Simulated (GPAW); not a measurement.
Entries from a set of simulations; values are calculated unless marked as measured.

### GeSe2: optical spectrum from first principles

It takes space group I-4 (No. 82, tetragonal). Conventional cell: a = 5.507 Å, b = 5.507 Å, c = 9.937 Å, α = 90.00°, β = 90.00°, γ = 90.00°. Nearest to Se lie 2 Ge at 2.35 to 2.38 Å. Nearest to Ge lie 4 Se at 2.38 Å. Nearest to Ge lie 4 Se at 2.35 Å. Farther neighbours and most contacts between anions are not listed.

```xyz
6
Lattice="-2.7536 2.7536 4.9687 2.7536 -2.7536 4.9687 2.7536 2.7536 -4.9687" Properties=species:S:1:pos:R:3 pbc="T T T"
Se    1.3218    1.4660    3.6947
Se    1.2876    4.0754    1.2740
Se    1.4319    1.2876   -1.2740
Se    1.4660   -1.3218    6.2427
Ge    2.7536    0.0000    2.4844
Ge    0.0000    0.0000    4.9687
```

```
method                                                                                           : DFT, PBE, plane-wave PAW (GPAW data sets), scalar-relativistic, RPA, optical limit (and 2 further levels or steps)
program                                                                                          : GPAW 26.7.0
settings of one run                                                                              : response mesh 8×8×8, line width 0.15 eV, local field cutoff 50 eV, cutoff 500 eV, RPA kernel
cost                                                                                             : 3 runs, 19 min in all on 1 thread of Arm Neoverse V2, shared host (the runs of this entry)
notes                                                                                            : Excitons and phonon-assisted transitions are missing; PBE gaps are as a rule too small, which pulls the onset down and ε∞ up. Distinct maxima of Im ε, read by a parabola through the highest points, lie at 2.56 eV (7.0) and 4.88 eV (8.6) for E ∥ x.
electronic dielectric constant ε∞, mean over x, y and z (by symmetry where fewer were run) (RPA) : 8.46
main peak of Im epsilon, first axis                                                              : 4.88 eV
```

At this level (PBE, RPA) GeSe2 has a mean ε∞ = 8.46 and n = 2.92 at 1550 nm (E ∥ x), and Im ε peaks at 4.9 eV (E ∥ x). On the mesh the gap is 1.08 eV and the least direct gap 1.45 eV, so on this mesh the band edges lie at different points.

[Machine, clock and banner lines and Python warnings are left out of the logs.]

[Logs are printed without paths, hosts, clocks, repeated set-up lines and the standing remarks that a program may print on its own settings, such as how far it seeks lower states.]

[Hosts, paths, dates, database ids (printed as entryN), source tags and the programs' standing remarks are cut or masked in the printed files.]
